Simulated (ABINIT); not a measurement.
# Zero-point renormalisation of the gap of KBr by perturbation theory

How far do phonons shift the band edges of KBr, and how fast does the sum over wavevectors converge?

Method: DFT LDA, scalar-relativistic, plane waves, PseudoDojo norm-conserving pseudopotentials, in ABINIT 10.8.3.

This is a report of a sequence of runs, with most program output left out.

## (1) Starting point

It takes space group Fm-3m (No. 225, cubic). Conventional cell: a = 6.600 Å, b = 6.600 Å, c = 6.600 Å, α = 90.00°, β = 90.00°, γ = 90.00°. Nearest to K lie 6 Br at 3.30 Å. Br has 6 K at 3.30 Å nearest. Farther neighbours and most contacts between anions are not listed.

## (2) Relaxation

Band edges move by tens of meV for each per cent of volume, so cell and ions are relaxed before anything is read from the bands.

Input file relax.abi:

```
# relaxation
ionmov 2
optcell 2
ecutsm 0.5
dilatmx 1.08
ntime 40
tolmxf 2.0d-06
tolvrs 1.0d-14
prtwf 0
prtden 0
chksymtnons 0

# basis, mesh and filling
ecut 36.0
ngkpt 4 4 4
nshiftk 1
shiftk 0.0 0.0 0.0
istwfk *1
occopt 1
nband 8
nstep 100
diemac 9.0
prtebands 0
prtgsr 0

# cell and atoms
acell 8.819171838 8.819171838 8.819171838
rprim 
    -0.7071067812 0.0 0.7071067812
    0.0 0.7071067812 0.7071067812
    -0.7071067812 0.7071067812 0.0
ntypat 2
znucl 19 35
natom 2
typat 1 2
xred 
    0.0 0.0 0.0
    0.5 0.5 0.5
pp_dirpath "./pseudo"
pseudos "K.upf, Br.upf"
```

The run is started by

```console
> OMP_NUM_THREADS=1 mpirun -n 4 abinit relax.abi > relax.log
```

Wall time 24 s (4 MPI ranks of Arm Neoverse V2, shared host); peak memory 0.1 GiB; 96 s of CPU time.

Relaxation path:

| step | energy less that of the first step (eV) | largest force (eV/Å) | volume (Å³) |
| --- | --- | --- | --- |
| 1 | 0.0000 | 0.0000 | 71.87 |
| 2 | -0.0037 | 0.0000 | 71.51 |
| 3 | -0.0394 | 0.0000 | 63.26 |
| 4 | -0.0413 | 0.0000 | 64.90 |
| 5 | -0.0414 | 0.0000 | 64.65 |
| 6 | -0.0414 | 0.0000 | 64.65 |

| conventional cell, symmetrised | before | after | change |
| --- | --- | --- | --- |
| a (Å) | 6.600 | 6.371 | -3.5 % |
| b (Å) | 6.600 | 6.371 | -3.5 % |
| c (Å) | 6.600 | 6.371 | -3.5 % |
| volume (Å³/atom) | 35.94 | 32.32 | -10.1 % |

Final coordinates:

```xyz
2
Lattice="-3.1854 0.0000 3.1854 0.0000 3.1854 3.1854 -3.1854 3.1854 0.0000" Properties=species:S:1:pos:R:3 pbc="T T T"
K     0.0000    0.0000    0.0000
Br   -3.1854    3.1854    3.1854
```

This step gave:

```
free energy     : -1247.1870 eV
volume per atom : 32.32 Å³
pressure        : 1.59e-5 GPa
```

The cell shrank by 10.1 % in volume.

## (3) Ground state

The ground state, with its potential written out for the Sternheimer part of the self-energy.

Input file gs.abi:

```
# ground state
tolvrs 1.0d-16
prtden 1
prtwf 1

# basis, mesh and filling
ecut 36.0
ngkpt 4 4 4
nshiftk 1
shiftk 0.0 0.0 0.0
istwfk *1
occopt 1
nband 8
nstep 100
diemac 9.0
prtebands 0
prtgsr 0

# cell and atoms
acell 8.51303293 8.51303293 8.51303293
rprim 
    -0.7071067812 0.0 0.7071067812
    0.0 0.7071067812 0.7071067812
    -0.7071067812 0.7071067812 0.0
ntypat 2
znucl 19 35
natom 2
typat 1 2
xred 
    0.0 0.0 0.0
    0.5 0.5 0.5
pp_dirpath "./pseudo"
pseudos "K.upf, Br.upf"

prtpot 1
```

The run is started by

```console
> OMP_NUM_THREADS=1 mpirun -n 4 abinit gs.abi > gs.log
```

Wall time 4.5 s (4 MPI ranks); peak memory 0.09 GiB; 18 s of CPU time.

Numbers from this step:

- pressure: -0.005969 GPa

The run ends at a pressure of -0.01 GPa.

## (4) Phonons and first-order potentials

Phonons and first-order potentials on the 4×4×4 mesh, with the field response for the long-range dipole terms.

Input file dfpt.abi:

```
ndtset 9

# common to the responses
getwfk_filepath "gso_WFK"
nqpt 1
kptopt 3
rfphon 1
rfatpol 1 2
rfdir 1 1 1
tolvrs 1.0d-08
prtpot 1
prtwf 0
prepgkk 0

# d/dk
qpt1 0.0 0.0 0.0
kptopt1 2
rfphon1 0
rfelfd1 2
iscf1 -3
tolvrs1 0.0
tolwfr1 1.0d-18
prtwf1 1
prtpot1 0

# zone centre: displacements and field
qpt2 0.0 0.0 0.0
kptopt2 2
rfelfd2 3
getddk2 1

# the other wavevectors
qpt3 0.25 0.0 0.0
qpt4 0.5 0.0 0.0
qpt5 0.25 0.25 0.0
qpt6 0.5 0.25 0.0
qpt7 -0.25 0.25 0.0
qpt8 0.5 0.5 0.0
qpt9 -0.25 0.5 0.25
getwfq_filepath3 "gso_WFK"
getwfq_filepath4 "gso_WFK"
getwfq_filepath5 "gso_WFK"
getwfq_filepath6 "gso_WFK"
getwfq_filepath7 "gso_WFK"
getwfq_filepath8 "gso_WFK"
getwfq_filepath9 "gso_WFK"

# basis, mesh and filling
ecut 36.0
ngkpt 4 4 4
nshiftk 1
shiftk 0.0 0.0 0.0
istwfk *1
occopt 1
nband 8
nstep 100
diemac 9.0
prtebands 0
prtgsr 0

# cell and atoms
acell 8.51303293 8.51303293 8.51303293
rprim 
    -0.7071067812 0.0 0.7071067812
    0.0 0.7071067812 0.7071067812
    -0.7071067812 0.7071067812 0.0
ntypat 2
znucl 19 35
natom 2
typat 1 2
xred 
    0.0 0.0 0.0
    0.5 0.5 0.5
pp_dirpath "./pseudo"
pseudos "K.upf, Br.upf"
```

The run is started by

```console
> OMP_NUM_THREADS=1 mpirun -n 4 abinit dfpt.abi > dfpt.log
```

The job ended after 7.5 min (4 MPI ranks; peak memory 0.15 GiB; 30 min of CPU time).

ε∞:

```
2.80 0.00 0.00
0.00 2.80 0.00
0.00 0.00 2.80
```

The ε∞ is isotropic, 2.80.

## (5) Bands for the sum, k-mesh 4×4×4

The sum over wavevectors needs wavefunctions at k + q, with a few empty bands.

Input file nscf4_18.abi:

```
# bands on the mesh of the sum
iscf -2
getden_filepath "gso_DEN"
tolwfr 1.0d-16
nbdbuf 4
prtwf 1

# basis, mesh and filling
ecut 36.0
ngkpt 4 4 4
nshiftk 1
shiftk 0.0 0.0 0.0
istwfk *1
occopt 1
nband 22
nstep 100
diemac 9.0
prtebands 0
prtgsr 0

# cell and atoms
acell 8.51303293 8.51303293 8.51303293
rprim 
    -0.7071067812 0.0 0.7071067812
    0.0 0.7071067812 0.7071067812
    -0.7071067812 0.7071067812 0.0
ntypat 2
znucl 19 35
natom 2
typat 1 2
xred 
    0.0 0.0 0.0
    0.5 0.5 0.5
pp_dirpath "./pseudo"
pseudos "K.upf, Br.upf"
```

The run is started by

```console
> OMP_NUM_THREADS=1 mpirun -n 4 abinit nscf4_18.abi > nscf4_18.log
```

Run time: 7.3 s. Hardware: 4 MPI ranks; peak memory 0.08 GiB.

This step gave:

* gap on the mesh of this run: 4.322 eV

## (6) The electron–phonon self-energy, k-mesh 4×4×4, fine mesh 4×4×4

The Fan–Migdal and Debye–Waller terms at the band edges. High empty bands enter by the Sternheimer equation, and the divergence of polar coupling at the zone centre is integrated analytically.

Input file eph_q4.abi:

```
# electron-phonon self-energy
optdriver 7
eph_task 4
getddb_filepath "merged_DDB"
getdvdb_filepath "merged_DVDB"
getwfk_filepath "nscf4_18o_WFK"
getpot_filepath "gso_POT"
ddb_ngqpt 4 4 4
eph_ngqpt_fine 4 4 4
eph_stern 1
eph_intmeth 1
zcut 0.01 eV
tmesh 0.0 100.0 9
gw_qprange 0
symsigma 1
eph_frohl_ntheta 12
nfreqsp 241
freqspmax 2.4 eV
prtphdos 0
mixprec 1
boxcutmin 1.1
tolwfr 1.0d-14

# basis, mesh and filling
ecut 36.0
ngkpt 4 4 4
nshiftk 1
shiftk 0.0 0.0 0.0
istwfk *1
occopt 1
nband 18
nstep 100
diemac 9.0
prtebands 0
prtgsr 0

# cell and atoms
acell 8.51303293 8.51303293 8.51303293
rprim 
    -0.7071067812 0.0 0.7071067812
    0.0 0.7071067812 0.7071067812
    -0.7071067812 0.7071067812 0.0
ntypat 2
znucl 19 35
natom 2
typat 1 2
xred 
    0.0 0.0 0.0
    0.5 0.5 0.5
pp_dirpath "./pseudo"
pseudos "K.upf, Br.upf"
```

Input file mrgddb.in:

```
merged_DDB
merged
8
dfpto_DS2_DDB
dfpto_DS3_DDB
dfpto_DS4_DDB
dfpto_DS5_DDB
dfpto_DS6_DDB
dfpto_DS7_DDB
dfpto_DS8_DDB
dfpto_DS9_DDB
```

Input file mrgdv.in:

```
merged_DVDB
merged
28
dfpto_DS2_POT1
dfpto_DS2_POT4
dfpto_DS3_POT1
dfpto_DS3_POT2
dfpto_DS3_POT4
dfpto_DS3_POT5
dfpto_DS4_POT1
dfpto_DS4_POT2
dfpto_DS4_POT4
dfpto_DS4_POT5
dfpto_DS5_POT1
dfpto_DS5_POT4
dfpto_DS6_POT1
dfpto_DS6_POT2
dfpto_DS6_POT3
dfpto_DS6_POT4
dfpto_DS6_POT5
dfpto_DS6_POT6
dfpto_DS7_POT1
dfpto_DS7_POT3
dfpto_DS7_POT4
dfpto_DS7_POT6
dfpto_DS8_POT1
dfpto_DS8_POT4
dfpto_DS9_POT1
dfpto_DS9_POT2
dfpto_DS9_POT4
dfpto_DS9_POT5
```

The run is started by

```console
> OMP_NUM_THREADS=1 mpirun -n 4 abinit eph_q4.abi > eph_q4.log
```

The job ended after 3.7 s (4 MPI ranks; peak memory 0.09 GiB; 14 s of CPU time).

Bands 1 to 8 are filled. Self energy, by row:

| T (K) | k1 | k2 | k3 | band | E_KS (eV) | E_QP (eV) | E_QP - E_KS (eV) | Re Sigma(E_KS) (eV) | Im Sigma(E_KS) (eV) | Z | Fan-Migdal (eV) | Debye-Waller (eV) |
| --- | --- | --- | --- | --- | --- | --- | --- | --- | --- | --- | --- | --- |
| 0 | 0 | 0 | 0 | 6 | 0.46 | 0.642 | 0.182 | 0.201 | -0.001 | 0.903 | -0.176 | 0.377 |
| 0 | 0 | 0 | 0 | 7 | 0.46 | 0.642 | 0.182 | 0.201 | -0.001 | 0.903 | -0.176 | 0.377 |
| 0 | 0 | 0 | 0 | 8 | 0.46 | 0.642 | 0.182 | 0.201 | -0.001 | 0.903 | -0.176 | 0.377 |
| 0 | 0 | 0 | 0 | 9 | 4.783 | 4.6 | -0.183 | -0.184 | 0 | 0.991 | -0.474 | 0.289 |
| 300 | 0 | 0 | 0 | 6 | 0.46 | 0.663 | 0.203 | 0.285 | -0.004 | 0.711 | -2.364 | 2.649 |
| 300 | 0 | 0 | 0 | 7 | 0.46 | 0.663 | 0.203 | 0.285 | -0.004 | 0.711 | -2.364 | 2.649 |
| 300 | 0 | 0 | 0 | 8 | 0.46 | 0.663 | 0.203 | 0.285 | -0.004 | 0.711 | -2.364 | 2.649 |
| 300 | 0 | 0 | 0 | 9 | 4.783 | 4.561 | -0.222 | -0.233 | 0 | 0.954 | -2.017 | 1.784 |
| 600 | 0 | 0 | 0 | 6 | 0.46 | 0.679 | 0.219 | 0.395 | -0.008 | 0.553 | -4.871 | 5.267 |
| 600 | 0 | 0 | 0 | 7 | 0.46 | 0.679 | 0.219 | 0.395 | -0.008 | 0.553 | -4.871 | 5.267 |
| 600 | 0 | 0 | 0 | 8 | 0.46 | 0.679 | 0.219 | 0.395 | -0.008 | 0.553 | -4.871 | 5.267 |
| 600 | 0 | 0 | 0 | 9 | 4.783 | 4.516 | -0.267 | -0.292 | -0.001 | 0.913 | -3.83 | 3.538 |

Non-adiabatic Allen-Heine-Cardona theory, fixed cell. The shift of the fundamental gap, on the mass shell by temperature:

```csv
temperature (K),"shift of the fundamental gap, on the mass shell (meV)"
0,-385
100,-412
200,-462
300,-518
400,-574
500,-630
600,-687
700,-744
800,-801
```

## (7) The electron–phonon self-energy, k-mesh 8×8×8, fine mesh 8×8×8

A denser mesh for the sum, with the potentials interpolated from the coarse one.

eph_q8.abi, as its differences from eph_q4.abi of step 6:

```diff
@@ -5,6 +5,6 @@
 getdvdb_filepath "merged_DVDB"
-getwfk_filepath "nscf4_18o_WFK"
+getwfk_filepath "nscf8_18o_WFK"
 getpot_filepath "gso_POT"
 ddb_ngqpt 4 4 4
-eph_ngqpt_fine 4 4 4
+eph_ngqpt_fine 8 8 8
 eph_stern 1
@@ -25,3 +25,3 @@
 ecut 36.0
-ngkpt 4 4 4
+ngkpt 8 8 8
 nshiftk 1
```

The run is started by

```console
> OMP_NUM_THREADS=1 mpirun -n 4 abinit eph_q8.abi > eph_q8.log
```

The job ended after 8.6 s (4 MPI ranks; peak memory 0.12 GiB).

Bands 1 to 8 are filled; E_QP and Z are left blank where the level sits near a pole and the linearised equation fails. Self energy, by row:

```
T (K)  k1  k2  k3  band  E_KS (eV)  E_QP (eV)  E_QP - E_KS (eV)  Re Sigma(E_KS) (eV)  Im Sigma(E_KS) (eV)      Z  Fan-Migdal (eV)  Debye-Waller (eV)
    0   0   0   0     6       0.46      0.563             0.103                0.136               -0.003  0.754           -0.252              0.388
    0   0   0   0     7       0.46      0.563             0.103                0.136               -0.003  0.754           -0.252              0.388
    0   0   0   0     8       0.46      0.563             0.103                0.136               -0.003  0.754           -0.252              0.388
    0   0   0   0     9      4.783      4.681            -0.101               -0.103                    0  0.982             -0.4              0.297
  300   0   0   0     6       0.46          -                 -                0.269               -0.014      -           -2.616              2.885
  300   0   0   0     7       0.46          -                 -                0.269               -0.014      -           -2.616              2.885
  300   0   0   0     8       0.46          -                 -                0.269               -0.014      -           -2.616              2.885
  300   0   0   0     9      4.783      4.633            -0.149               -0.161               -0.001  0.926           -2.101               1.94
  600   0   0   0     6       0.46          -                 -                0.452                -0.03      -           -5.286              5.738
  600   0   0   0     7       0.46          -                 -                0.452                -0.03      -           -5.286              5.738
  600   0   0   0     8       0.46          -                 -                0.452                -0.03      -           -5.286              5.738
  600   0   0   0     9      4.783       4.58            -0.202               -0.234               -0.002  0.863           -4.084               3.85
```

Non-adiabatic Allen-Heine-Cardona theory, fixed cell. The shift of the fundamental gap, on the mass shell by temperature:

```csv
temperature (K),"shift of the fundamental gap, on the mass shell (meV)"
0,-239
100,-273
200,-348
300,-430
400,-515
500,-601
600,-686
700,-773
800,-859
```

On the mass shell the zero-point shift moves by +146 meV from the mesh before.

## (8) Self-energy, k-mesh 16×16×16, fine mesh 16×16×16

eph_q16.abi, as its differences from eph_q8.abi of step 7:

```diff
@@ -5,6 +5,6 @@
 getdvdb_filepath "merged_DVDB"
-getwfk_filepath "nscf8_18o_WFK"
+getwfk_filepath "nscf16_18o_WFK"
 getpot_filepath "gso_POT"
 ddb_ngqpt 4 4 4
-eph_ngqpt_fine 8 8 8
+eph_ngqpt_fine 16 16 16
 eph_stern 1
@@ -25,3 +25,3 @@
 ecut 36.0
-ngkpt 8 8 8
+ngkpt 16 16 16
 nshiftk 1
```

The run is started by

```console
> OMP_NUM_THREADS=1 mpirun -n 4 abinit eph_q16.abi > eph_q16.log
```

Elapsed: 31 s, on 4 MPI ranks; peak memory 0.2 GiB.

Bands 1 to 8 are filled; E_QP and Z are left blank where the level sits near a pole and the linearised equation fails. Self energy, by row:

```
T (K)  k1  k2  k3  band  E_KS (eV)  E_QP (eV)  E_QP - E_KS (eV)  Re Sigma(E_KS) (eV)  Im Sigma(E_KS) (eV)      Z  Fan-Migdal (eV)  Debye-Waller (eV)
    0   0   0   0     6       0.46      0.524             0.064                0.116               -0.009  0.553           -0.275              0.391
    0   0   0   0     7       0.46      0.524             0.064                0.116               -0.009  0.553           -0.275              0.391
    0   0   0   0     8       0.46      0.524             0.064                0.116               -0.009  0.553           -0.275              0.391
    0   0   0   0     9      4.783      4.719            -0.064               -0.068               -0.001  0.935           -0.367              0.299
  300   0   0   0     6       0.46          -                 -                0.258               -0.091      -           -2.767              3.025
  300   0   0   0     7       0.46          -                 -                0.258               -0.091      -           -2.767              3.025
  300   0   0   0     8       0.46          -                 -                0.258               -0.091      -           -2.767              3.025
  300   0   0   0     9      4.783       4.67            -0.112               -0.141               -0.003  0.797           -2.174              2.033
  600   0   0   0     6       0.46          -                 -                0.452               -0.213      -           -5.565              6.017
  600   0   0   0     7       0.46          -                 -                0.452               -0.213      -           -5.565              6.017
  600   0   0   0     8       0.46          -                 -                0.452               -0.213      -           -5.565              6.017
  600   0   0   0     9      4.783      4.626            -0.156               -0.236               -0.005   0.66           -4.273              4.037
```

Non-adiabatic Allen-Heine-Cardona theory, fixed cell. The shift of the fundamental gap, on the mass shell by temperature:

```
temperature (K)  shift of the fundamental gap, on the mass shell (meV)
              0                                                   -184
            100                                                   -221
            200                                                   -305
            300                                                   -399
            400                                                   -495
            500                                                   -591
            600                                                   -688
            700                                                   -786
            800                                                   -885
```

On the mass shell the zero-point shift moves by +55 meV from the mesh before.

## (9) The electron–phonon self-energy, k-mesh 24×24×24, fine mesh 24×24×24

eph_q24.abi, as its differences from eph_q16.abi of step 8:

```diff
@@ -5,6 +5,6 @@
 getdvdb_filepath "merged_DVDB"
-getwfk_filepath "nscf16_18o_WFK"
+getwfk_filepath "nscf24_18o_WFK"
 getpot_filepath "gso_POT"
 ddb_ngqpt 4 4 4
-eph_ngqpt_fine 16 16 16
+eph_ngqpt_fine 24 24 24
 eph_stern 1
@@ -25,3 +25,3 @@
 ecut 36.0
-ngkpt 16 16 16
+ngkpt 24 24 24
 nshiftk 1
```

The run is started by

```console
> OMP_NUM_THREADS=1 mpirun -n 4 abinit eph_q24.abi > eph_q24.log
```

Run time: 82 s. Hardware: 4 MPI ranks; peak memory 0.37 GiB; 5.5 min of CPU time.

Bands 1 to 8 are filled; E_QP and Z are left blank where the level sits near a pole and the linearised equation fails. Self energy, by row:

```
T (K)  k1  k2  k3  band  E_KS (eV)  E_QP (eV)  E_QP - E_KS (eV)  Re Sigma(E_KS) (eV)  Im Sigma(E_KS) (eV)      Z  Fan-Migdal (eV)  Debye-Waller (eV)
    0   0   0   0     6       0.46          -                 -                0.113               -0.013      -           -0.279              0.392
    0   0   0   0     7       0.46          -                 -                0.113               -0.013      -           -0.279              0.392
    0   0   0   0     8       0.46          -                 -                0.113               -0.013      -           -0.279              0.392
    0   0   0   0     9      4.783      4.731            -0.052                -0.06               -0.002  0.864           -0.359              0.299
  300   0   0   0     6       0.46          -                 -                0.274               -0.091      -           -2.798              3.073
  300   0   0   0     7       0.46          -                 -                0.274               -0.091      -           -2.798              3.073
  300   0   0   0     8       0.46          -                 -                0.274               -0.091      -           -2.798              3.073
  300   0   0   0     9      4.783      4.696            -0.087               -0.148               -0.008  0.583           -2.214              2.065
  600   0   0   0     6       0.46          -                 -                0.499               -0.209      -           -5.614              6.113
  600   0   0   0     7       0.46          -                 -                0.499               -0.209      -           -5.614              6.113
  600   0   0   0     8       0.46          -                 -                0.499               -0.209      -           -5.614              6.113
  600   0   0   0     9      4.783          -                 -               -0.268               -0.017      -           -4.368              4.101
```

Non-adiabatic Allen-Heine-Cardona theory, fixed cell. The shift of the fundamental gap, on the mass shell by temperature:

```
temperature (K)  shift of the fundamental gap, on the mass shell (meV)
              0                                                   -173
            100                                                   -213
            200                                                   -312
            300                                                   -422
            400                                                   -536
            500                                                   -651
            600                                                   -767
            700                                                   -883
            800                                                   -999
```

On the mass shell the zero-point shift moves by +11 meV from the mesh before.

## (10) Bands for the sum, k-mesh 32×32×32

Against step 5, at the same geometry, the k-mesh changes.

nscf32_18.abi, as its differences from nscf4_18.abi of step 5:

```diff
@@ -9,3 +9,3 @@
 ecut 36.0
-ngkpt 4 4 4
+ngkpt 32 32 32
 nshiftk 1
```

The mesh is denser.

The run is started by

```console
> OMP_NUM_THREADS=1 mpirun -n 4 abinit nscf32_18.abi > nscf32_18.log
```

Run time: 8.6 min. Hardware: 4 MPI ranks; peak memory 0.42 GiB; 34 min of CPU time.

(Continued in part 2 of 2.)

[Launcher and loader lines and one remark on files are left out of these logs.]

[Logs are printed without paths, hosts, clocks, repeated set-up lines and the standing remarks that a program may print on its own settings, such as how far it seeks lower states.]

[Hosts, paths, dates, database ids (printed as entryN), source tags and the programs' standing remarks are cut or masked in the printed files.]
